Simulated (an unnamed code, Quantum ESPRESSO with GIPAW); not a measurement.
# SiO2: NMR parameters from first principles

The task is to compute the NMR parameters of SiO2 site by site.

Program: Quantum ESPRESSO with GIPAW 8.0dev (patched build). Level of theory: DFT, PBEsol, plane-wave PAW (pslibrary 1.0.0 recipes), scalar-relativistic, GIPAW; a patched development version of the program. Results are calculated unless marked as measured.

### Step 1. The starting structure

It takes space group P3_221 (No. 154, trigonal). Conventional cell: a = 4.916 Å, b = 4.916 Å, c = 5.408 Å, α = 90.00°, β = 90.00°, γ = 120.00°. Nearest to Si lie 4 O at 1.62 Å. Nearest to O lie 2 Si at 1.62 Å. Farther neighbours and most contacts between anions are not listed.

The cell is an entry of the Crystallography Open Database; it need not be the form that is stable at ambient conditions.

This structure had its atoms relaxed beforehand (DFT, PBEsol, plane-wave PAW (pslibrary 1.0.0 recipes), Quantum ESPRESSO with GIPAW), starting from the database entry, since shieldings follow bond lengths closely.

### Step 2. Self-consistent run

GIPAW is a response on top of the ground state, so the wavefunctions come first. Their errors pass straight into the induced current, hence the tight threshold. No empty states are asked for: the response is solved without them. The mesh has a spacing of 0.39 Å⁻¹ at most. The PAW files were made with ld1.x from the pslibrary 1.0.0 recipes, with GIPAW reconstruction switched on.

Contents of scf.in:

```
&control
  calculation = 'scf'
  prefix = 'x'
  outdir = './tmp/'
  pseudo_dir = './'
/
&system
  ibrav = 0
  nat = 9
  ntyp = 2
  ecutwfc = 55
  ecutrho = 330
  nbnd = 24
/
&electrons
  conv_thr = 1.0d-10
  mixing_beta = 0.7
  electron_maxstep = 100
/
ATOMIC_SPECIES
  Si 28.085 Si.pbesol-n-kjpaw_psl.1.0.0-gipaw.UPF
  O 15.999 O.pbesol-n-kjpaw_psl.1.0.0-gipaw.UPF
CELL_PARAMETERS angstrom
  4.91636000 0.00000000 0.00000000
  -2.45818000 4.25769265 0.00000000
  0.00000000 0.00000000 5.40840000
ATOMIC_POSITIONS crystal
  Si 0.53344447 0.53344447 -0.00000000
  Si -0.00000000 0.46655553 0.33333333
  Si 0.46655553 0.00000000 0.66666667
  O 0.58883525 0.86161841 0.88559599
  O 0.13838159 0.72721684 0.55226265
  O 0.27278316 0.41116475 0.21892932
  O 0.86161841 0.58883525 0.11440401
  O 0.72721684 0.13838159 0.44773735
  O 0.41116475 0.27278316 0.78107068
K_POINTS automatic
  4 4 3 1 1 1
```

Launch:

```console
$ mpirun -np 4 pw.x -nk 4 -in scf.in > scf.out
```

What it wrote:

```text
using ibrav=0 with symmetry is DISCOURAGED, use correct ibrav instead

     bravais-lattice index     =            0
     lattice parameter (alat)  =       9.2906  a.u.
     unit-cell volume          =     763.9825 (a.u.)^3
     number of atoms/cell      =            9
     number of atomic types    =            2
     number of electrons       =        48.00
     number of Kohn-Sham states=           24
     kinetic-energy cutoff     =      55.0000  Ry
     charge density cutoff     =     330.0000  Ry
     scf convergence threshold =      1.0E-10
     mixing beta               =       0.7000
     number of iterations used =            8  plain     mixing
     Exchange-correlation= SLA-PW-PSX-PSC
                           (   1   4  10   8   0   0   0)
[...]
Si                4.00    28.08500     Si( 1.00)
     O                 6.00    15.99900     O ( 1.00)

      6 Sym. Ops. (no inversion) found ( 4 have fractional translation)
[...]
number of k points=    16
[...]
Dense  grid:    77219 G-vectors     FFT dimensions: (  54,  54,  60)

     Smooth grid:    42001 G-vectors     FFT dimensions: (  45,  45,  54)

     Check: negative core charge=   -0.000003

     Initial potential from superposition of free atoms

     starting charge      47.9984, renormalised to      48.0000
     Starting wfcs are   36 randomized atomic wfcs

     Self-consistent Calculation

     iteration #  1     ecut=    55.00 Ry     beta= 0.70
     Davidson diagonalization with overlap
     ethr =  1.00E-02,  avg # of iterations =  2.0

     total energy              =    -382.86004868 Ry
     estimated scf accuracy    <       2.79186815 Ry

     iteration #  2     ecut=    55.00 Ry     beta= 0.70
     Davidson diagonalization with overlap
     ethr =  5.82E-03,  avg # of iterations =  6.6

     total energy              =    -384.65416457 Ry
     estimated scf accuracy    <       1.08169417 Ry

     iteration #  3     ecut=    55.00 Ry     beta= 0.70
     Davidson diagonalization with overlap
     ethr =  2.25E-03,  avg # of iterations =  2.0

     total energy              =    -384.60568971 Ry
     estimated scf accuracy    <       0.32084820 Ry

[...]
total energy              =    -384.89085052 Ry
[...]
iteration # 42     ecut=    55.00 Ry     beta= 0.70
     Davidson diagonalization with overlap
     ethr =  2.94E-13,  avg # of iterations =  4.1

     total energy              =    -384.89085052 Ry
     estimated scf accuracy    <          3.1E-10 Ry

     iteration # 43     ecut=    55.00 Ry     beta= 0.70
     Davidson diagonalization with overlap
     ethr =  2.94E-13,  avg # of iterations =  8.7

     End of self-consistent calculation
     [one-electron energies left out]

!    total energy              =    -384.89085052 Ry
     total all-electron energy =     -2638.211083 Ry
     estimated scf accuracy    <          5.0E-11 Ry

     The total energy is the sum of the following terms:
     one-electron contribution =     -98.84803497 Ry
     hartree contribution      =      76.53942109 Ry
     xc contribution           =     -63.59187816 Ry
     ewald contribution        =    -140.30717694 Ry
     one-center paw contrib.   =    -158.68318155 Ry

     convergence has been achieved in  43 iterations
[...]
JOB DONE.
```

Wall time 2 min (4 MPI ranks of Arm Neoverse V1, shared host); peak memory 0.67 GiB.

It converged in 43 cycles to an estimated accuracy of 5e-11 Ry, on 16 irreducible k-points.

### Step 3. Magnetic response

A uniform field breaks periodicity, so gipaw.x applies it as a wave of small q and takes the limit. It solves for the first-order states, builds the induced current and gets the field at each nucleus by Biot–Savart; the PAW spheres add what the smooth waves miss near the nuclei. pawproj makes the reconstruction use the PAW data sets' own projectors.

Contents of nmr.in:

```
&inputgipaw
  job = 'nmr'
  prefix = 'x'
  tmp_dir = './tmp/'
  restart_mode = 'from_scratch'
  verbosity = 'low'
  q_gipaw = 0.01
  spline_ps = .true.
  conv_threshold = 1.0d-11
  use_nmr_macroscopic_shape = .false.
  pawproj(1) = .true.
  pawproj(2) = .true.
/
```

Launch:

```console
$ mpirun -np 4 gipaw.x -in nmr.in > nmr.out
```

What it wrote:

```text
[banner, memory and clock lines left out]
[a note of our patched build left out]

     Parallelizing q-star over 1 images

     IMPORTANT: XC functional enforced from input :
     Exchange-correlation= PBESOL
                           (   1   4  10   8   0   0   0)
     Any further DFT definition will be discarded
     Please, verify this is what you really want

     Check: negative core charge=   -0.000003
[...]
WARNING: some symmetry operations do not permute x, y and z, so the susceptibility and the shape term are
     wrong: all shieldings move alike (in wurtzite BN nosym gave 13 and 6 ppm more at 3 and 6 points an axis).
     Run pw.x with nosym, and raise the mesh until the susceptibility stays

     alpha_pv=     38.3157 eV

     spline_ps is .false., expect some extrapolation errors

     q-space interpolation up to    66.00 Rydberg

     GIPAW job: nmr
     NMR macroscopic correction: no
[...]
Computing the magnetic susceptibility     isolve=0    ethr=  0.1000E-10
     Starting from scratch
     k-point #    1 of    16      pool #  1    cpu time:       1.1
[...]
End of magnetic susceptibility calculation

     f-sum rule (1st term):
           -45.2239          0.0000          0.0000
            -0.0000        -45.2239          0.0000
             0.0000          0.0000        -45.2255

     f-sum rule (2nd term):
            -1.0389          0.0000          0.0000
            -0.0000         -1.0389          0.0000
             0.0000          0.0000         -1.0369

     f-sum rule (should be   -46.2605):
           -46.2628          0.0000          0.0000
            -0.0000        -46.2628          0.0000
             0.0000          0.0000        -46.2624

[... susceptibilities left out ...]
     Contributions to the NMR chemical shifts: -------------------------------

     Macroscopic shape contribution in ppm:                    0.00
             0.0000          0.0000          0.0000
             0.0000          0.0000          0.0000
             0.0000          0.0000          0.0000

     Core contribution in ppm:

     Atom  1  Si  pos: (  0.266722  0.461976  0.000000)  core sigma:         836.91
     Atom  2  Si  pos: ( -0.233278  0.404049  0.366694)  core sigma:         836.91
     Atom  3  Si  pos: (  0.466556  0.000000  0.733388)  core sigma:         836.91
     Atom  4  O   pos: (  0.158026  0.746183  0.974228)  core sigma:         270.50
     Atom  5  O   pos: ( -0.225227  0.629788  0.607534)  core sigma:         270.50
     Atom  6  O   pos: (  0.067201  0.356079  0.240840)  core sigma:         270.50
     Atom  7  O   pos: (  0.567201  0.509946  0.125854)  core sigma:         270.50
     Atom  8  O   pos: (  0.658026  0.119842  0.492548)  core sigma:         270.50
     Atom  9  O   pos: (  0.274773  0.236237  0.859242)  core sigma:         270.50

     Bare contribution in ppm:

     Atom  1  Si  pos: (  0.266722  0.461976  0.000000)  bare sigma:         -27.61
[...]
Atom  2  Si  pos: ( -0.233278  0.404049  0.366694)  bare sigma:         -27.61
[...]
Atom  3  Si  pos: (  0.466556  0.000000  0.733388)  bare sigma:         -27.61
[...]
Atom  4  O   pos: (  0.158026  0.746183  0.974228)  bare sigma:          57.22
[...]
Atom  5  O   pos: ( -0.225227  0.629788  0.607534)  bare sigma:          57.22
[...]
Atom  6  O   pos: (  0.067201  0.356079  0.240840)  bare sigma:          57.22
[...]
Atom  7  O   pos: (  0.567201  0.509946  0.125854)  bare sigma:          57.22
[...]
Atom  8  O   pos: (  0.658026  0.119842  0.492548)  bare sigma:          57.22
[...]
Atom  9  O   pos: (  0.274773  0.236237  0.859242)  bare sigma:          57.22
[...]
Diamagnetic contribution in ppm:

     Atom  1  Si  pos: (  0.266722  0.461976  0.000000)  dia sigma:           1.87
[...]
Atom  2  Si  pos: ( -0.233278  0.404049  0.366694)  dia sigma:           1.87
[...]
Atom  3  Si  pos: (  0.466556  0.000000  0.733388)  dia sigma:           1.87
[...]
Atom  4  O   pos: (  0.158026  0.746183  0.974228)  dia sigma:          18.46
[...]
Atom  5  O   pos: ( -0.225227  0.629788  0.607534)  dia sigma:          18.46
[...]
Atom  6  O   pos: (  0.067201  0.356079  0.240840)  dia sigma:          18.46
[...]
Atom  7  O   pos: (  0.567201  0.509946  0.125854)  dia sigma:          18.46
[...]
Atom  8  O   pos: (  0.658026  0.119842  0.492548)  dia sigma:          18.46
[...]
Atom  9  O   pos: (  0.274773  0.236237  0.859242)  dia sigma:          18.46
[...]
Paramagnetic contribution in ppm:

     Atom  1  Si  pos: (  0.266722  0.461976  0.000000)  para sigma:        -384.28
[...]
Atom  2  Si  pos: ( -0.233278  0.404049  0.366694)  para sigma:        -384.28
[...]
Atom  3  Si  pos: (  0.466556  0.000000  0.733388)  para sigma:        -384.28
[...]
Atom  4  O   pos: (  0.158026  0.746183  0.974228)  para sigma:          60.49
[...]
Atom  5  O   pos: ( -0.225227  0.629788  0.607534)  para sigma:          60.49
[...]
Atom  6  O   pos: (  0.067201  0.356079  0.240840)  para sigma:          60.49
[...]
Atom  7  O   pos: (  0.567201  0.509946  0.125854)  para sigma:          60.49
[...]
Atom  8  O   pos: (  0.658026  0.119842  0.492548)  para sigma:          60.49
[...]
Atom  9  O   pos: (  0.274773  0.236237  0.859242)  para sigma:          60.49
[...]
Paramagnetic US occ-occ contribution in ppm:

     Atom  1  Si  pos: (  0.266722  0.461976  0.000000)  para_oo sigma:          -3.49
[...]
Atom  2  Si  pos: ( -0.233278  0.404049  0.366694)  para_oo sigma:          -3.49
[...]
Atom  3  Si  pos: (  0.466556  0.000000  0.733388)  para_oo sigma:          -3.49
[...]
Atom  4  O   pos: (  0.158026  0.746183  0.974228)  para_oo sigma:          -2.16
[...]
Atom  5  O   pos: ( -0.225227  0.629788  0.607534)  para_oo sigma:          -2.16
[...]
Atom  6  O   pos: (  0.067201  0.356079  0.240840)  para_oo sigma:          -2.16
[...]
Atom  7  O   pos: (  0.567201  0.509946  0.125854)  para_oo sigma:          -2.16
[...]
Atom  8  O   pos: (  0.658026  0.119842  0.492548)  para_oo sigma:          -2.16
[...]
Atom  9  O   pos: (  0.274773  0.236237  0.859242)  para_oo sigma:          -2.16
[...]
Paramagnetic US L_R Q_R contribution in ppm:

     Atom  1  Si  pos: (  0.266722  0.461976  0.000000)  para_lq sigma:           1.98
[...]
Atom  2  Si  pos: ( -0.233278  0.404049  0.366694)  para_lq sigma:           1.98
[...]
Atom  3  Si  pos: (  0.466556  0.000000  0.733388)  para_lq sigma:           1.98
[...]
Atom  4  O   pos: (  0.158026  0.746183  0.974228)  para_lq sigma:        -202.81
[...]
Atom  5  O   pos: ( -0.225227  0.629788  0.607534)  para_lq sigma:        -202.81
[...]
Atom  6  O   pos: (  0.067201  0.356079  0.240840)  para_lq sigma:        -202.81
[...]
Atom  7  O   pos: (  0.567201  0.509946  0.125854)  para_lq sigma:        -202.81
[...]
Atom  8  O   pos: (  0.658026  0.119842  0.492548)  para_lq sigma:        -202.81
[...]
Atom  9  O   pos: (  0.274773  0.236237  0.859242)  para_lq sigma:        -202.81
[...]
Total NMR chemical shifts in ppm: ---------------------------------------
     (adopting the Simpson convention for anisotropy and asymmetry)-----------

     Atom  1  Si  pos: (  0.266722  0.461976  0.000000)  Total sigma:         425.39
           426.8345         -0.3240         -7.5260
            -0.3240        426.4603          4.3451
            12.7663         -7.3706        422.8775

     Si      1    anisotropy:     -6.16    eta:    0.5704
[...]
Atom  2  Si  pos: ( -0.233278  0.404049  0.366694)  Total sigma:         425.39
[... its tensor is left out ...]
     Atom  3  Si  pos: (  0.466556  0.000000  0.733388)  Total sigma:         425.39
[... its tensor is left out ...]
     Atom  4  O   pos: (  0.158026  0.746183  0.974228)  Total sigma:         201.70
           189.8860        -22.7779         20.0073
           -21.6262        211.8401        -26.9467
            21.2125        -26.1155        203.3591

     O       4    anisotropy:     72.11    eta:    0.1362
[...]
Atom  5  O   pos: ( -0.225227  0.629788  0.607534)  Total sigma:         201.70
[... its tensor is left out ...]
     Atom  6  O   pos: (  0.067201  0.356079  0.240840)  Total sigma:         201.70
[... its tensor is left out ...]
     Atom  7  O   pos: (  0.567201  0.509946  0.125854)  Total sigma:         201.70
[... its tensor is left out ...]
     Atom  8  O   pos: (  0.658026  0.119842  0.492548)  Total sigma:         201.70
[... its tensor is left out ...]
     Atom  9  O   pos: (  0.274773  0.236237  0.859242)  Total sigma:         201.70
[... its tensor is left out ...]
```

It took 6.9 min on 4 MPI ranks; peak memory 0.41 GiB; 28 min of CPU time.

The f-sum rule is met to 0.0023 of 46.3 (0.005 %). Converged shieldings require that this miss be small, but a small miss does not prove them. gipaw.x warns that with these symmetry operations the susceptibility and the shape term are unreliable; the other terms are not touched.

From the symmetric part of each tensor, with principal values σ11 ≤ σ22 ≤ σ33: σ_iso is their mean, the span is σ33 − σ11 and the skew 3(σ_iso − σ22)/span. (gipaw.x prints an anisotropy in another convention.)

| site | atom no. | atoms in cell | σ_iso (ppm) | span (ppm) | skew |
| --- | --- | --- | --- | --- | --- |
| Si | 1 | 3 | 425.4 | 7.3 | -0.36 |
| O | 4 | 6 | 201.7 | 75.4 | 0.83 |

The macroscopic shape term is switched off. For a spherical sample the valence susceptibility of this run would add about 8 ppm to every site, a rough estimate, since the susceptibility converges slowly and lacks part of the PAW terms, above all in hexagonal and trigonal cells. Differences within the crystal don't depend on it, but shieldings of different compounds can't be compared to better than a few ppm without it.

In this run the largest span is that of O (site symmetry 1), with principal values 174.4, 180.9 and 249.8 ppm.

How the isotropic values are made up (ppm). The core part is that of the free atom's core; bare is the current of the smooth valence states; the last two are what the PAW spheres add to the diamagnetic and the paramagnetic current:

| site | core | bare | reconstruction, dia | reconstruction, para |
| --- | --- | --- | --- | --- |
| Si | 836.9 | -27.6 | 1.9 | -385.8 |
| O | 270.5 | 57.2 | 18.5 | -144.5 |

(Continued in part 2 of 2.)

[Banner, clock, file and message-heading lines were taken out of the pw.x and gipaw.x logs.]

[Logs are printed without paths, hosts, clocks, repeated set-up lines and the standing remarks that a program may print on its own settings, such as how far it seeks lower states.]

[Hosts, paths, dates, database ids (printed as entryN), source tags and the programs' standing remarks are cut or masked in the printed files.]

[Where no reference line passes its bar on scatter, no shift is given, so a measured shift of this compound may stand uncompared.]
